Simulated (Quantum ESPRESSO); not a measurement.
# Mn2Sb: parallel and opposed starts, part 2 of 2

Does Mn2Sb prefer parallel or opposed moments, or none?

Quantum ESPRESSO 7.5; PBE; plane waves with GBRV 1.5 PBE potentials, no spin-orbit coupling.

So far, absolute magnetization (μB): step 2 (run 1, typed as ferro ++++) 13.9; step 3 (run 2, typed as antiferro ++−−) 14.0.

### 4. Start 3: antiferro q=(0,1/2,0) +−+−+−+−

The cell is doubled to 12 atoms to hold this order. The wavevector q is in fractions of the reciprocal vectors of the crystal's primitive cell, as the cells of these inputs are built from it; moments change sign between cells as cos(2π q·R).

The input, pw.in:

```
&CONTROL
  calculation = 'scf'
  prefix = 'pwscf'
  outdir = './tmp'
  pseudo_dir = './pseudo'
  disk_io = 'nowf'
/
&SYSTEM
  ibrav = 0
  celldm(1) = 8
  nat = 12
  ntyp = 3
  ecutwfc = 40
  ecutrho = 280
  nbnd = 110
  occupations = 'smearing'
  smearing = 'fd'
  degauss = 0.00367493
  nspin = 2
  starting_magnetization(1) = 0.2333
  starting_magnetization(2) = -0.2333
  starting_magnetization(3) = 0
/
&ELECTRONS
  conv_thr = 2.4d-08
  electron_maxstep = 150
  mixing_beta = 0.3
/
ATOMIC_SPECIES
Mn1    54.9380 mn_pbe_v1.5.uspp.F.UPF
Mn2    54.9380 mn_pbe_v1.5.uspp.F.UPF
Sb    121.7600 sb_pbe_v1.4.uspp.F.UPF
CELL_PARAMETERS alat
   0.9632878920280    0.0000000000000    0.0000000000000
   0.0000000000000    1.9265757840560    0.0000000000000
   0.0000000000000    0.0000000000000    1.5488667748964
ATOMIC_POSITIONS crystal
Mn1     0.0000000000    0.0000000000    0.0000000000
Mn2     0.0000000000    0.5000000000    0.0000000000
Mn1     0.5000000000    0.2500000000    0.0000000000
Mn2     0.5000000000    0.7500000000    0.0000000000
Mn1     0.5000000000    0.0000000000    0.2897000000
Mn2     0.5000000000    0.5000000000    0.2897000000
Mn1     0.0000000000    0.2500000000    0.7103000000
Mn2     0.0000000000    0.7500000000    0.7103000000
Sb      0.5000000000    0.0000000000    0.7207000000
Sb      0.5000000000    0.5000000000    0.7207000000
Sb      0.0000000000    0.2500000000    0.2793000000
Sb      0.0000000000    0.7500000000    0.2793000000
K_POINTS automatic
8 4 8 0 0 0
```

Launch:

```bash
$ OMP_NUM_THREADS=1 mpirun -n 4 pw.x -nk 4 -in pw.in > pw.out
```

The log of the run:

```text
     [... lines left out ...]
Program PWSCF v.7.5 starts
     [... lines left out ...]
     number of atoms/cell      =           12
     [... lines left out ...]
     number of electrons       =       180.00
     number of Kohn-Sham states=          110
     kinetic-energy cutoff     =      40.0000  Ry
     charge density cutoff     =     280.0000  Ry
     scf convergence threshold =      2.4E-08
     [... lines left out ...]
      4 Sym. Ops., with inversion, found ( 2 have fractional translation)
     [... lines left out ...]
     number of k points=    90  Fermi-Dirac smearing, width (Ry)=  0.0037
     [... lines left out ...]
     iteration # 22     ecut=    40.00 Ry     beta= 0.30
     [... lines left out ...]
     Magnetic moment per site  (integrated on atomic sphere of radius R)
     atom   1 (R=0.267)  charge= 13.7365  magn=  2.9378
     atom   2 (R=0.267)  charge= 13.7365  magn= -2.9378
     atom   3 (R=0.267)  charge= 13.7365  magn=  2.9378
     atom   4 (R=0.267)  charge= 13.7365  magn= -2.9378
     atom   5 (R=0.267)  charge= 13.5793  magn=  3.6632
     atom   6 (R=0.267)  charge= 13.5794  magn= -3.6631
     atom   7 (R=0.267)  charge= 13.5793  magn=  3.6632
     atom   8 (R=0.267)  charge= 13.5794  magn= -3.6631
     atom   9 (R=0.267)  charge= 12.3805  magn= -0.0244
     atom  10 (R=0.267)  charge= 12.3805  magn=  0.0244
     atom  11 (R=0.267)  charge= 12.3805  magn= -0.0244
     atom  12 (R=0.267)  charge= 12.3805  magn=  0.0244
     [... lines left out ...]
     the Fermi energy is    13.8537 ev
!    total energy              =   -2429.36281237 Ry
     estimated scf accuracy    <       0.00000002 Ry
     smearing contrib. (-TS)   =      -0.00502211 Ry
     [... lines left out ...]
     total magnetization       =     0.00 Bohr mag/cell
     absolute magnetization    =    28.10 Bohr mag/cell
     convergence has been achieved in  22 iterations
```

The job ended after 26 min (4 MPI ranks of Arm Neoverse V1, shared host; peak memory 2.8 GiB; 1.7 h of CPU time).

Spin moment in the atom's sphere by atom:

| atom | spin moment in the atom's sphere (μB) |
| --- | --- |
| Mn1 | 2.94 |
| Mn2 | -2.94 |
| Mn3 | 2.94 |
| Mn4 | -2.94 |
| Mn5 | 3.66 |
| Mn6 | -3.66 |
| Mn7 | 3.66 |
| Mn8 | -3.66 |
| Sb9 | -0.02 |
| Sb10 | 0.02 |
| Sb11 | -0.02 |
| Sb12 | 0.02 |

Numbers from this step:

```yaml
smearing_term_ts: 0.06833 eV
magnetization: 0 μB
absolute_magnetization: 28.10 μB
final_state: antiferromagnetic
```

### 5. Run 4 (antiferro q=(0,0,1/2) +−−++−−+)

The cell is doubled to 12 atoms to hold this order.

The input, pw.in:

```
&CONTROL
  calculation = 'scf'
  prefix = 'pwscf'
  outdir = './tmp'
  pseudo_dir = './pseudo'
  disk_io = 'nowf'
/
&SYSTEM
  ibrav = 0
  celldm(1) = 8
  nat = 12
  ntyp = 3
  ecutwfc = 40
  ecutrho = 280
  nbnd = 110
  occupations = 'smearing'
  smearing = 'fd'
  degauss = 0.00367493
  nspin = 2
  starting_magnetization(1) = 0.2333
  starting_magnetization(2) = -0.2333
  starting_magnetization(3) = 0
/
&ELECTRONS
  conv_thr = 2.4d-08
  electron_maxstep = 150
  mixing_beta = 0.3
/
ATOMIC_SPECIES
Mn1    54.9380 mn_pbe_v1.5.uspp.F.UPF
Mn2    54.9380 mn_pbe_v1.5.uspp.F.UPF
Sb    121.7600 sb_pbe_v1.4.uspp.F.UPF
CELL_PARAMETERS alat
   0.9632878920280    0.0000000000000    0.0000000000000
   0.0000000000000    0.9632878920280    0.0000000000000
   0.0000000000000    0.0000000000000    3.0977335497928
ATOMIC_POSITIONS crystal
Mn1     0.0000000000    0.0000000000    0.0000000000
Mn2     0.0000000000    0.0000000000    0.5000000000
Mn2     0.5000000000    0.5000000000    0.0000000000
Mn1     0.5000000000    0.5000000000    0.5000000000
Mn1     0.5000000000    0.0000000000    0.1448500000
Mn2     0.5000000000    0.0000000000    0.6448500000
Mn2     0.0000000000    0.5000000000    0.3551500000
Mn1     0.0000000000    0.5000000000    0.8551500000
Sb      0.5000000000    0.0000000000    0.3603500000
Sb      0.5000000000    0.0000000000    0.8603500000
Sb      0.0000000000    0.5000000000    0.1396500000
Sb      0.0000000000    0.5000000000    0.6396500000
K_POINTS automatic
8 8 4 0 0 0
```

The log of the run:

```text
     [... lines left out ...]
Program PWSCF v.7.5 starts
     [... lines left out ...]
     number of atoms/cell      =           12
     [... lines left out ...]
     number of electrons       =       180.00
     number of Kohn-Sham states=          110
     kinetic-energy cutoff     =      40.0000  Ry
     charge density cutoff     =     280.0000  Ry
     scf convergence threshold =      2.4E-08
     [... lines left out ...]
      8 Sym. Ops. (no inversion) found
     [... lines left out ...]
     number of k points=    45  Fermi-Dirac smearing, width (Ry)=  0.0037
     [... lines left out ...]
     iteration # 39     ecut=    40.00 Ry     beta= 0.30
     [... lines left out ...]
     Magnetic moment per site  (integrated on atomic sphere of radius R)
     atom   1 (R=0.267)  charge= 13.7473  magn=  2.8382
     atom   2 (R=0.267)  charge= 13.7474  magn= -2.8377
     atom   3 (R=0.267)  charge= 13.7217  magn= -2.9178
     atom   4 (R=0.267)  charge= 13.7219  magn=  2.9182
     atom   5 (R=0.267)  charge= 13.5762  magn=  3.6607
     atom   6 (R=0.267)  charge= 13.5760  magn= -3.6606
     atom   7 (R=0.267)  charge= 13.5760  magn= -3.6606
     atom   8 (R=0.267)  charge= 13.5762  magn=  3.6607
     atom   9 (R=0.267)  charge= 12.3864  magn= -0.0119
     atom  10 (R=0.267)  charge= 12.3863  magn=  0.0119
     atom  11 (R=0.267)  charge= 12.3863  magn=  0.0119
     atom  12 (R=0.267)  charge= 12.3864  magn= -0.0119
     [... lines left out ...]
     the Fermi energy is    13.8683 ev
!    total energy              =   -2429.35305782 Ry
     estimated scf accuracy    <          6.5E-09 Ry
     smearing contrib. (-TS)   =      -0.00768833 Ry
     [... lines left out ...]
     total magnetization       =     0.00 Bohr mag/cell
     absolute magnetization    =    27.93 Bohr mag/cell
     convergence has been achieved in  39 iterations
```

The job ended after 24 min (4 MPI ranks; peak memory 1.9 GiB).

Numbers from this step:

* smearing term TS: 0.1046 eV
* magnetization: 0 μB
* absolute magnetization: 27.93 μB
* final state: antiferromagnetic
* largest moment: 3.661 μB

### 6. Run 5 (antiferro +−+−)

The input, pw.in:

```
&CONTROL
  calculation = 'scf'
  prefix = 'pwscf'
  outdir = './tmp'
  pseudo_dir = './pseudo'
  disk_io = 'nowf'
/
&SYSTEM
  ibrav = 0
  celldm(1) = 8
  nat = 6
  ntyp = 3
  ecutwfc = 40
  ecutrho = 280
  nbnd = 57
  occupations = 'smearing'
  smearing = 'fd'
  degauss = 0.00367493
  nspin = 2
  starting_magnetization(1) = 0.2333
  starting_magnetization(2) = -0.2333
  starting_magnetization(3) = 0
/
&ELECTRONS
  conv_thr = 1.2d-08
  electron_maxstep = 150
  mixing_beta = 0.3
/
ATOMIC_SPECIES
Mn1    54.9380 mn_pbe_v1.5.uspp.F.UPF
Mn2    54.9380 mn_pbe_v1.5.uspp.F.UPF
Sb    121.7600 sb_pbe_v1.4.uspp.F.UPF
CELL_PARAMETERS alat
   0.9632878920280    0.0000000000000    0.0000000000000
   0.0000000000000    0.9632878920280    0.0000000000000
   0.0000000000000    0.0000000000000    1.5488667748964
ATOMIC_POSITIONS crystal
Mn1     0.0000000000    0.0000000000    0.0000000000
Mn2     0.5000000000    0.5000000000    0.0000000000
Mn1     0.5000000000    0.0000000000    0.2897000000
Mn2     0.0000000000    0.5000000000    0.7103000000
Sb      0.5000000000    0.0000000000    0.7207000000
Sb      0.0000000000    0.5000000000    0.2793000000
K_POINTS automatic
8 8 8 0 0 0
```

The log of the run:

```text
     [... lines left out ...]
Program PWSCF v.7.5 starts
     [... lines left out ...]
     number of atoms/cell      =            6
     [... lines left out ...]
     number of electrons       =        90.00
     number of Kohn-Sham states=           57
     kinetic-energy cutoff     =      40.0000  Ry
     charge density cutoff     =     280.0000  Ry
     scf convergence threshold =      1.2E-08
     [... lines left out ...]
      4 Sym. Ops. (no inversion) found
     [... lines left out ...]
     number of k points=   125  Fermi-Dirac smearing, width (Ry)=  0.0037
     [... lines left out ...]
     iteration # 24     ecut=    40.00 Ry     beta= 0.30
     [... lines left out ...]
     Magnetic moment per site  (integrated on atomic sphere of radius R)
     atom   1 (R=0.267)  charge= 13.7394  magn=  2.7801
     atom   2 (R=0.267)  charge= 13.7396  magn= -2.7803
     atom   3 (R=0.267)  charge= 13.5775  magn=  3.6336
     atom   4 (R=0.267)  charge= 13.5775  magn= -3.6335
     atom   5 (R=0.267)  charge= 12.3810  magn= -0.0004
     atom   6 (R=0.267)  charge= 12.3810  magn=  0.0004
     [... lines left out ...]
     the Fermi energy is    13.8733 ev
!    total energy              =   -1214.68276558 Ry
     estimated scf accuracy    <          3.0E-09 Ry
     smearing contrib. (-TS)   =      -0.00382199 Ry
     [... lines left out ...]
     total magnetization       =    -0.00 Bohr mag/cell
     absolute magnetization    =    13.69 Bohr mag/cell
     convergence has been achieved in  24 iterations
```

Wall time 6.9 min (4 MPI ranks); peak memory 1.2 GiB; 28 min of CPU time.

Read from the output:

```
smearing term TS       : 0.05200 eV
magnetization          : 0 μB
absolute magnetization : 13.69 μB
final state            : antiferromagnetic
largest moment         : 3.634 μB
```

### 7. Start 6: no spin polarisation

The input, pw.in:

```
&CONTROL
  calculation = 'scf'
  prefix = 'pwscf'
  outdir = './tmp'
  pseudo_dir = './pseudo'
  disk_io = 'nowf'
/
&SYSTEM
  ibrav = 0
  celldm(1) = 8
  nat = 6
  ntyp = 2
  ecutwfc = 40
  ecutrho = 280
  nbnd = 57
  occupations = 'smearing'
  smearing = 'fd'
  degauss = 0.00367493
/
&ELECTRONS
  conv_thr = 1.2d-08
  electron_maxstep = 150
  mixing_beta = 0.3
/
ATOMIC_SPECIES
Mn     54.9380 mn_pbe_v1.5.uspp.F.UPF
Sb    121.7600 sb_pbe_v1.4.uspp.F.UPF
CELL_PARAMETERS alat
   0.9632878920280    0.0000000000000    0.0000000000000
   0.0000000000000    0.9632878920280    0.0000000000000
   0.0000000000000    0.0000000000000    1.5488667748964
ATOMIC_POSITIONS crystal
Mn      0.0000000000    0.0000000000    0.0000000000
Mn      0.5000000000    0.5000000000    0.0000000000
Mn      0.5000000000    0.0000000000    0.2897000000
Mn      0.0000000000    0.5000000000    0.7103000000
Sb      0.5000000000    0.0000000000    0.7207000000
Sb      0.0000000000    0.5000000000    0.2793000000
K_POINTS automatic
8 8 8 0 0 0
```

The log of the run:

```text
     [... lines left out ...]
Program PWSCF v.7.5 starts
     [... lines left out ...]
     number of atoms/cell      =            6
     [... lines left out ...]
     number of electrons       =        90.00
     number of Kohn-Sham states=           57
     kinetic-energy cutoff     =      40.0000  Ry
     charge density cutoff     =     280.0000  Ry
     scf convergence threshold =      1.2E-08
     [... lines left out ...]
     16 Sym. Ops., with inversion, found ( 8 have fractional translation)
     [... lines left out ...]
     number of k points=    75  Fermi-Dirac smearing, width (Ry)=  0.0037
     [... lines left out ...]
     iteration # 15     ecut=    40.00 Ry     beta= 0.30
     [... lines left out ...]
     the Fermi energy is    13.3955 ev
!    total energy              =   -1214.46795380 Ry
     estimated scf accuracy    <          3.8E-09 Ry
     smearing contrib. (-TS)   =      -0.00771147 Ry
     [... lines left out ...]
     convergence has been achieved in  15 iterations
```

Run time: 79 s. Hardware: 4 MPI ranks; peak memory 0.64 GiB.

Numbers from this step:

| Item | Value |
| --- | --- |
| smearing term TS | 0.1049 eV |
| final state | non-magnetic (no spin polarisation) |

### 8. Energies of the orders

An order is kept where moments of 0.15 μB or more survive with the typed signs; meshes match where a doubled cell samples the same k points as the first cell.

Ferrimagnetic means that a moment over 0.15 μB on a transition or rare-earth metal, induced ones included, opposes the net moment. Orders:

| start | final state | typed order kept | energy over the lowest (meV a seeded atom) | largest site moment (μB) | net moment (μB a cell of the first run) | mesh matched | CPU time (s) |
| --- | --- | --- | --- | --- | --- | --- | --- |
| ferro ++++ | ferromagnetic | yes | 107.7 | 3.639 | 13.12 | yes | 894.7 |
| antiferro ++-- | ferrimagnetic | yes | 0 | 3.777 | 2.095 | yes | 849.4 |
| antiferro q=(0,1/2,0) +-+-+-+- | antiferromagnetic | yes | 91.46 | 3.663 | 0 | yes | 6162 |
| antiferro q=(0,0,1/2) +--++--+ | antiferromagnetic | yes | 108.1 | 3.661 | 0 | yes | 5646 |
| antiferro +-+- | antiferromagnetic | yes | 86.84 | 3.634 | 0 | yes | 1659 |
| no spin polarisation | non-magnetic | - | 817.5 | 0 | 0 | yes | 315.5 |

### 9. Results

```json
{
  "lowest state found": "ferrimagnetic (from antiferro ++--)",
  "largest site moment": "3.78 μB",
  "next state with moments": "antiferromagnetic, 86.8 meV a seeded atom higher",
  "state without moments": "818 meV a seeded atom higher"
}
```

In words: Forming the moments gains more than four times the spread of the orders, as local moments do. Only these 6 starts were compared; other wavevectors, canted and longer-period orders were not.

[Logs and program files are shortened in this print: banners, set-up blocks, solver, clock and traceback lines can be left out without a mark of their own.]

[Logs are printed without paths, hosts, clocks, repeated set-up lines and the standing remarks that a program may print on its own settings, such as how far it seeks lower states.]

[Hosts, paths, dates, database ids (printed as entryN), source tags and the programs' standing remarks are cut or masked in the printed files.]

[Where a cell is said to come from a database of computed structures, the database is the Materials Project.]
